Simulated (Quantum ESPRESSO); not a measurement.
## ZrO2 (Cubic zirconia): electronic free energy of the static lattice less the lowest against volume, fitted and tested on a withheld row

The database entry behind the starting cell differs from later determinations by our own check (about 0.5 % short), so it need not match the best structure at ambient conditions.

System: ZrO2 (Cubic zirconia), 1 Zr and 2 O in the cell, space group Fm-3m. From the study “ZrO2 (Cubic zirconia): the LO frequency by hand”.

Method: DFT LDA, scalar-relativistic, plane waves, PseudoDojo norm-conserving pseudopotentials (Quantum ESPRESSO 7.5). Settings shared by all rows: cutoff 92 Ry, 8×8×8 k-mesh, fixed occupations, SCF threshold 1.00e-12 Ry.

Each row is one run; the cell is scaled evenly and the fractional positions agree within 0.0002.

The table, with one value held back (times on 4 MPI ranks of Intel Xeon Platinum 8375C at 2.90GHz (Ice Lake), shared host):

| volume (Å³/atom) | electronic free energy of the static lattice less the lowest (meV/atom) | time |
| --- | --- | --- |
| 9.9352 | 35.86 | 16 s |
| 10.252 | ? | 13 s |
| 10.569 | 0.00 | 18 s |
| 10.886 | 7.63 | 12 s |
| 11.204 | 29.08 | 14 s |

Fit the rows given and predict the electronic free energy of the static lattice less the lowest at volume = 10.252 Å³/atom.

**Law.** Energy against volume follows the Birch–Murnaghan form, which is a polynomial in the Eulerian strain: second order (which fixes B′ at 4), a parabola in t = (V/10.569)^(−2/3) − 1. In symbols, E = c0 + c1 t + c2 t², with electronic free energy of the static lattice less the lowest in meV/atom.

**Fit.** Least squares on 4 rows gives c0 = 0.03234, c1 = 5.0375 and c2 = 20102.1.

```csv
volume (Å³/atom),t,computed,fit,computed − fit
9.9352,0.042089,35.86,35.855,0.005
10.569,0,0.00,0.032,-0.032
10.886,-0.019509,7.63,7.585,0.045
11.204,-0.03815,29.08,29.098,-0.018
```

The slope vanishes at t = -1.25e-4, so the minimum lies at V = 10.569 × (1 + t)^(−3/2) = 10.57 Å³/atom. There B = V d²E/dV² = (4/9)(1 + t)² (d²E/dt²) / V = 271 GPa.

**Prediction.** At volume = 10.252 Å³/atom, t = 0.020509, so the law predicts 8.591 meV/atom. The computed value is 8.50 meV/atom, 0.091 below the prediction. The row lies between fitted rows, so this is an interpolation.

[Host names and launcher messages were left out of these logs when they were recorded.]

[Logs are printed without paths, hosts, clocks, repeated set-up lines and the standing remarks that a program may print on its own settings, such as how far it seeks lower states.]

[Hosts, paths, dates, database ids (printed as entryN), source tags and the programs' standing remarks are cut or masked in the printed files.]
